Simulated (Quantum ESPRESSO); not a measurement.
# ZnS (F-43m): zone-centre phonons, part 2 of 2

Which modes does ZnS (F-43m) have at the zone centre?

Quantum ESPRESSO 7.5; DFT LDA, scalar-relativistic, plane waves, PseudoDojo norm-conserving pseudopotentials.

So far. Step 2 (A probe with smearing): A gap of 1.9 eV opens on this mesh, so the crystal is taken as an insulator; the start stands at -4.4 GPa. Step 4 (Ground state): The cell stands at -0.001 GPa, close enough for phonons. The relaxed cell has a = 5.298 Å (conventional setting).

The database entry behind the starting cell differs from later determinations by our own check (about 0.1 % short), so it need not match the best structure at ambient conditions.

### 5. Zone-centre response

At q = 0 one unit cell holds all displacements; symmetry groups them into irreducible representations that are solved one by one. The response to a field gives ε∞ and the Born charges, which polar modes need.

File ph.in:

```
phonons
&inputph
   prefix = 'x'
   outdir = './tmp'
   fildyn = 'g.dyn'
   tr2_ph = 1.0d-18
   epsil = .true.
/
0.000000000000 0.000000000000 0.000000000000
```

Launch:

```bash
$ OMP_NUM_THREADS=1 mpirun -n 8 ph.x -nk 8 -in ph.in > ph.out
```

What it wrote:

```text
[banners, grids, parts of the stress and lines that vanish by symmetry left out]
[banner, memory and clock lines left out]
Program PHONON v.7.5

     ./tmp/x.save/

     IMPORTANT: XC functional enforced from input :
     Exchange-correlation= PW
                           (   1   4   0   0   0   0   0)
     Any further DFT definition will be discarded
     Please, verify this is what you really want

     G-vector sticks info

     Reading collected, re-writing distributed wavefunctions in ./tmp/

     Number and degeneracy of irreps per q-point
       N         xq(1)         xq(2)         xq(3)   N irreps
       1   0.000000000   0.000000000   0.000000000       2
        3   3

     Calculation of q =    0.0000000   0.0000000   0.0000000

     phonons

     bravais-lattice index     =            0
     lattice parameter (alat)  =       7.0787  a.u.
     unit-cell volume          =     250.8150 (a.u.)^3
     number of atoms/cell      =            2
     number of atomic types    =            2
     kinetic-energy cut-off    =      92.0000  Ry
     charge density cut-off    =     368.0000  Ry
     convergence threshold     =      1.0E-18
     beta                      =       0.7000
     number of iterations used =            4
     Exchange-correlation= PW
                           (   1   4   0   0   0   0   0)

     celldm(1)=    7.07874  celldm(2)=    0.00000  celldm(3)=    0.00000
     celldm(4)=    0.00000  celldm(5)=    0.00000  celldm(6)=    0.00000

     crystal axes: (cart. coord. in units of alat)
               a(1) = ( -0.7071  0.0000  0.7071 )
               a(2) = (  0.0000  0.7071  0.7071 )
               a(3) = ( -0.7071  0.7071  0.0000 )

     reciprocal axes: (cart. coord. in units 2 pi/alat)
               b(1) = ( -0.7071 -0.7071  0.7071 )
               b(2) = (  0.7071  0.7071  0.7071 )
               b(3) = ( -0.7071  0.7071 -0.7071 )

     Atoms inside the unit cell:

     Cartesian axes

     site n.  atom      mass           positions (alat units)
        1  Zn     65.3800   tau(    1) = (   -0.35355    0.35355    0.35355  )
        2  S      32.0600   tau(    2) = (    0.00000    0.00000    0.00000  )

     Computing dynamical matrix for
                    q = (   0.0000000   0.0000000   0.0000000 )

     25 Sym.Ops. (with q -> -q+G )

     G cutoff =  467.0898  (  29939 G-vectors)     FFT grid: ( 45, 45, 45)
     number of k points=    29
                       cart. coord. in units 2pi/alat
        k(    1) = (   0.0000000   0.0000000   0.0000000), wk =   0.0039062
        k(    2) = (  -0.0883883   0.0883883  -0.0883883), wk =   0.0312500
        k(    3) = (  -0.1767767   0.1767767  -0.1767767), wk =   0.0312500
        [... further k-points left out ...]

     PseudoPot. # 1 for Zn read from file:
     ./pseudo/Zn.upf
     Pseudo is Norm-conserving + core correction, Zval = 20.0
     Using radial grid of 1296 points,  6 beta functions with:
                l(1) =   0
                l(2) =   0
                l(3) =   1
                l(4) =   1
                l(5) =   2
                l(6) =   2

     PseudoPot. # 2 for S  read from file:
     ./pseudo/S.upf
     Pseudo is Norm-conserving + core correction, Zval =  6.0
     Using radial grid of 1132 points,  6 beta functions with:
                l(1) =   0
                l(2) =   0
                l(3) =   1
                l(4) =   1
                l(5) =   2
                l(6) =   2

     Mode symmetry, T_d (-43m)  point group:

     Electric field:
     Dielectric constant
     Born effective charges as d Force / d E

     Atomic displacements:
     There are    2 irreducible representations

     Representation     1      3 modes -  To be done

     Representation     2      3 modes -  To be done

     Alpha used in Ewald sum =   2.8000

     Electric Fields Calculation

      iter #   1   av.it.:   9.2
      thresh= 1.000E-02 alpha_mix =  0.700 |ddv_scf|^2 =  1.327E-07

      iter #   2   av.it.:  17.6
      thresh= 3.643E-05 alpha_mix =  0.700 |ddv_scf|^2 =  1.332E-08

      iter #   3   av.it.:  17.1
      thresh= 1.154E-05 alpha_mix =  0.700 |ddv_scf|^2 =  1.061E-10

      iter #   4   av.it.:  17.7
      thresh= 1.030E-06 alpha_mix =  0.700 |ddv_scf|^2 =  2.953E-12

      iter #   5   av.it.:  17.9
      thresh= 1.718E-07 alpha_mix =  0.700 |ddv_scf|^2 =  1.306E-13

      iter #   6   av.it.:  17.6
      thresh= 3.613E-08 alpha_mix =  0.700 |ddv_scf|^2 =  9.039E-16

      iter #   7   av.it.:  17.7
      thresh= 3.006E-09 alpha_mix =  0.700 |ddv_scf|^2 =  1.632E-17

      iter #   8   av.it.:  18.5
      thresh= 4.040E-10 alpha_mix =  0.700 |ddv_scf|^2 =  6.367E-20

     End of electric fields calculation

          Dielectric constant in cartesian axis

          (       6.348391274      -0.000000000       0.000000000 )
          (       0.000000000       6.348391274      -0.000000000 )
          (      -0.000000000      -0.000000000       6.348391274 )

          Effective charges (d Force / dE) in cartesian axis without acoustic sum rule applied (asr)

           atom    1  Zn    Mean Z*:        1.90971
      Ex  (        1.90971        0.00000       -0.00000 )
      Ey  (       -0.00000        1.90971       -0.00000 )
      Ez  (        0.00000       -0.00000        1.90971 )
           atom    2  S     Mean Z*:       -1.92898
      Ex  (       -1.92898        0.00000        0.00000 )
      Ey  (        0.00000       -1.92898        0.00000 )
      Ez  (        0.00000        0.00000       -1.92898 )

          Effective charges Sum: Mean:       -0.01927
             -0.01927        0.00000        0.00000
              0.00000       -0.01927        0.00000
              0.00000       -0.00000       -0.01927

          Effective charges (d Force / dE) in cartesian axis with asr applied:
           atom    1  Zn    Mean Z*:        1.91935
      E*x (        1.91935       -0.00000       -0.00000 )
      E*y (       -0.00000        1.91935       -0.00000 )
      E*z (        0.00000       -0.00000        1.91935 )
           atom    2  S     Mean Z*:       -1.91935
      E*x (       -1.91935        0.00000        0.00000 )
      E*y (        0.00000       -1.91935        0.00000 )
      E*z (       -0.00000        0.00000       -1.91935 )

     Representation #   1 modes #   1   2   3

     Self-consistent Calculation

      iter #   1   av.it.:   8.7
      thresh= 1.000E-02 alpha_mix =  0.700 |ddv_scf|^2 =  1.126E-07

      iter #   2   av.it.:  17.8
      thresh= 3.355E-05 alpha_mix =  0.700 |ddv_scf|^2 =  1.152E-08

      iter #   3   av.it.:  17.6
      thresh= 1.073E-05 alpha_mix =  0.700 |ddv_scf|^2 =  1.254E-10

      iter #   4   av.it.:  17.0
      thresh= 1.120E-06 alpha_mix =  0.700 |ddv_scf|^2 =  4.103E-13

      iter #   5   av.it.:  18.2
      thresh= 6.405E-08 alpha_mix =  0.700 |ddv_scf|^2 =  2.651E-15

      iter #   6   av.it.:  18.3
      thresh= 5.149E-09 alpha_mix =  0.700 |ddv_scf|^2 =  6.134E-17

[...]
End of self-consistent calculation

     Convergence has been achieved

     Representation #   2 modes #   4   5   6

     Self-consistent Calculation

[...]
iter #   3   av.it.:  18.2
      thresh= 8.696E-05 alpha_mix =  0.700 |ddv_scf|^2 =  2.724E-09

      iter #   4   av.it.:  18.4
      thresh= 5.220E-06 alpha_mix =  0.700 |ddv_scf|^2 =  2.191E-10

      iter #   5   av.it.:  18.4
      thresh= 1.480E-06 alpha_mix =  0.700 |ddv_scf|^2 =  1.183E-12

      iter #   6   av.it.:  19.1
      thresh= 1.088E-07 alpha_mix =  0.700 |ddv_scf|^2 =  3.805E-15

      iter #   7   av.it.:  18.5
      thresh= 6.168E-09 alpha_mix =  0.700 |ddv_scf|^2 =  1.855E-16

      iter #   8   av.it.:  18.7
      thresh= 1.362E-09 alpha_mix =  0.700 |ddv_scf|^2 =  1.879E-18

      iter #   9   av.it.:  18.4
      thresh= 1.371E-10 alpha_mix =  0.700 |ddv_scf|^2 =  1.237E-20

     End of self-consistent calculation

     Convergence has been achieved

     Number of q in the star =    1
     List of q in the star:
          1   0.000000000   0.000000000   0.000000000

          Dielectric constant in cartesian axis

          (       6.348391274      -0.000000000       0.000000000 )
          (       0.000000000       6.348391274      -0.000000000 )
          (      -0.000000000      -0.000000000       6.348391274 )

          Effective charges (d Force / dE) in cartesian axis without acoustic sum rule applied (asr)

           atom    1  Zn    Mean Z*:        1.90971
      Ex  (        1.90971        0.00000       -0.00000 )
      Ey  (       -0.00000        1.90971       -0.00000 )
      Ez  (        0.00000       -0.00000        1.90971 )
           atom    2  S     Mean Z*:       -1.92898
      Ex  (       -1.92898        0.00000        0.00000 )
      Ey  (        0.00000       -1.92898        0.00000 )
      Ez  (        0.00000        0.00000       -1.92898 )

          Effective charges Sum: Mean:       -0.01927
             -0.01927        0.00000        0.00000
              0.00000       -0.01927        0.00000
              0.00000       -0.00000       -0.01927

          Effective charges (d Force / dE) in cartesian axis with asr applied:
           atom    1  Zn    Mean Z*:        1.91935
      E*x (        1.91935       -0.00000       -0.00000 )
      E*y (       -0.00000        1.91935       -0.00000 )
      E*z (        0.00000       -0.00000        1.91935 )
           atom    2  S     Mean Z*:       -1.91935
      E*x (       -1.91935        0.00000        0.00000 )
      E*y (        0.00000       -1.91935        0.00000 )
      E*z (       -0.00000        0.00000       -1.91935 )

     Diagonalizing the dynamical matrix

     q = (    0.000000000   0.000000000   0.000000000 )

 **************************************************************************
     freq (    1) =       0.092116 [THz] =       3.072662 [cm-1]
     freq (    2) =       0.092116 [THz] =       3.072662 [cm-1]
     freq (    3) =       0.092116 [THz] =       3.072662 [cm-1]
     freq (    4) =       8.729709 [THz] =     291.191759 [cm-1]
     freq (    5) =       8.729709 [THz] =     291.191759 [cm-1]
     freq (    6) =       8.729709 [THz] =     291.191759 [cm-1]
 **************************************************************************

     Mode symmetry, T_d (-43m)  point group:

     freq (   1-   3) =          3.1  [cm-1]   --> T_2  G_15 P_4   I+R
     freq (   4-   6) =        291.2  [cm-1]   --> T_2  G_15 P_4   I+R
```

Wall time 2.5 min (8 MPI ranks of Arm Neoverse V2, shared host); 20 min of CPU time.

This step gave:

```
miss of the charge sum rule                                       : 0.01927 e
largest acoustic frequency at the zone centre before the sum rule : 3.07 cm⁻¹
highest optical zone-centre mode (no LO-TO term)                  : 291.2 cm⁻¹
lowest optical zone-centre mode                                   : 291.2 cm⁻¹
mean high-frequency dielectric constant                           : 6.348
largest Born charge in size (third of the trace)                  : 1.929 e
```

Born charge (rows field, columns displacement), before the sum rule (e), principal values of the symmetric part by kind of site:

```
atom  atoms with these values    low  middle   high   mean
 Zn1                        1   1.91    1.91   1.91   1.91
  S2                        1  -1.93   -1.93  -1.93  -1.93
```

In full for S2:

```
-1.93  0.00  0.00
 0.00 -1.93  0.00
 0.00  0.00 -1.93
```

High-frequency dielectric tensor:

```
6.35 0.00 0.00
0.00 6.35 0.00
0.00 0.00 6.35
```

The acoustic modes at Γ come out as far as 3.1 cm⁻¹ from zero, where they should vanish, a small numerical error; the Born charges miss their sum rule by 0.019 e, which is good.

### 6. Zone-centre analysis

A rigid shift of the crystal must cost nothing, but grids and finite bases break this; the acoustic sum rule is imposed before the matrix is diagonalised again. With Born charges the intensities follow, and the static dielectric tensor.

File dynmat.in:

```
&input
   fildyn = 'g.dyn'
   asr = 'simple'
   fileig = 'dynmat.eig'
   lperm = .true.
/
```

Launch:

```bash
$ dynmat.x -in dynmat.in > dynmat.out
```

What it wrote:

```text
[banner, memory and clock lines left out]
Program DYNMAT v.7.5

     Reading Dynamical Matrix from file g.dyn
     ...Force constants read
     ...epsilon and Z* read
     A direction for q was not specified:TO-LO splitting will be absent

     Polarizability (A^3 units)
     multiply by 0.359351 for Clausius-Mossotti correction
        15.818679    0.000000   -0.000000
        -0.000000   15.818679   -0.000000
         0.000000   -0.000000   15.818679

     IR activities are in (D/A)^2/amu units

# mode   [cm-1]    [THz]      IR
    1     -0.00   -0.0000    0.0000
    2     -0.00   -0.0000    0.0000
    3      0.00    0.0000    0.0000
    4    291.19    8.7295    3.9510
    5    291.19    8.7295    3.9510
    6    291.19    8.7295    3.9510

Electronic dielectric permittivity tensor (relative, adimensional)
         6.348391    0.000000   -0.000000
        -0.000000    6.348391   -0.000000
         0.000000   -0.000000    6.348391

 ... with zone-center polar mode contributions
         9.022400   -0.000000    0.000000
        -0.000000    9.022400   -0.000000
         0.000000   -0.000000    9.022400
```

Elapsed: 0.47 s, on 1 thread.

Numbers from this step:

```
mean static dielectric constant : 9.022
```

Unit eigenvectors of the mass-weighted matrix after the sum rule; no LO-TO term. The modes at Γ (shares of kinetic energy by element, %):

```
mode  frequency (cm⁻¹)  symmetry  Zn %  S %
   1               0.0  acoustic    67   33
   2               0.0  acoustic    67   33
   3               0.0  acoustic    67   33
   4             291.2        T2    33   67
   5             291.2        T2    33   67
   6             291.2        T2    33   67
```

Displacements in mode 5 (291.2 cm⁻¹), the largest set to 1:
```
Zn1  0.00 -0.05 -0.49
S2   0.01  0.09  1.00
```

Degenerate modes summed, no LO-TO term. Lines of the infrared spectrum (strongest = 100):

```
position (cm⁻¹)  lines merged  label  IR intensity, relative
            291             3     T2                     100
```

Static dielectric tensor (ions relaxed, fixed cell):

```
9.02 0.00 0.00
0.00 9.02 0.00
0.00 0.00 9.02
```

The rule moves no optical mode by more than 0.1 cm⁻¹.

### 7. The LO-TO splitting (1 0 0)

A longitudinal polar mode sets up a macroscopic field that stiffens it; the term hangs on the direction from which q goes to zero.

File dynmat.in:

```
&input
   fildyn = 'g.dyn'
   asr = 'simple'
   fileig = 'dynmat.eig'
   q(1) = 1.0
   q(2) = 0.0
   q(3) = 0.0
/
```

Launch:

```bash
$ dynmat.x -in dynmat.in > dynmat.out
```

What it wrote:

```text
[banner, memory and clock lines left out]
Program DYNMAT v.7.5

     Reading Dynamical Matrix from file g.dyn
     ...Force constants read
     ...epsilon and Z* read

     Polarizability (A^3 units)
     multiply by 0.359351 for Clausius-Mossotti correction
        15.818679    0.000000   -0.000000
        -0.000000   15.818679   -0.000000
         0.000000   -0.000000   15.818679

     IR activities are in (D/A)^2/amu units

# mode   [cm-1]    [THz]      IR
    1      0.00    0.0000    0.0000
    2      0.00    0.0000    0.0000
    3      0.00    0.0000    0.0000
    4    291.19    8.7295    3.9510
    5    291.19    8.7295    3.9510
    6    347.13   10.4068    3.9510
```

The job ended after 0.47 s (1 thread).

Read from the output:

* highest mode moved by the LO-TO term: 347.1 cm⁻¹

Zone-centre frequencies as printed; negative means imaginary. Modes:

```
mode  frequency (cm⁻¹)
   1                 0
   2                 0
   3                 0
   4             291.2
   5             291.2
   6             347.1
```

The field moves one mode, from 291 to 347 cm⁻¹; the others stay.

### 8. Summary of results

| Item | Value |
| --- | --- |
| space group after relaxation | F-43m |
| volume per atom | 18.6 Å³ |
| gap on the k-mesh | 2.12 eV |
| highest optical zone-centre mode (no LO-TO term) | 291.2 cm⁻¹ |
| highest mode moved by the LO-TO term | 347.1 cm⁻¹ |
| mean high-frequency dielectric constant | 6.35 |
| largest Born charge in size (third of the trace) | 1.93 e |
| mean static dielectric constant | 9.02 |
| imaginary optical modes at the zone centre (no q mesh in this session) | none |

In words: At the LDA level the optical modes of ZnS (F-43m) at the zone centre (no LO-TO term) lie at 291 cm⁻¹. Along the directions run, the highest mode that the macroscopic field moves lies at 347 cm⁻¹. Lattice motion raises the mean dielectric constant from 6.348 to 9.022. The Born charge of Zn is 1.910 e against a formal charge of +2, close to the ionic value. The Lyddane-Sachs-Teller relation holds: (ωLO/ωTO)² is 1.42 and ε₀/ε∞ is 1.42. These are harmonic frequencies at zero temperature: anharmonic shifts and linewidths and thermal expansion are left out.

[Host names and launcher messages were left out of these logs when they were recorded.]

[Logs are printed without paths, hosts, clocks, repeated set-up lines and the standing remarks that a program may print on its own settings, such as how far it seeks lower states.]

[Hosts, paths, dates, database ids (printed as entryN), source tags and the programs' standing remarks are cut or masked in the printed files.]
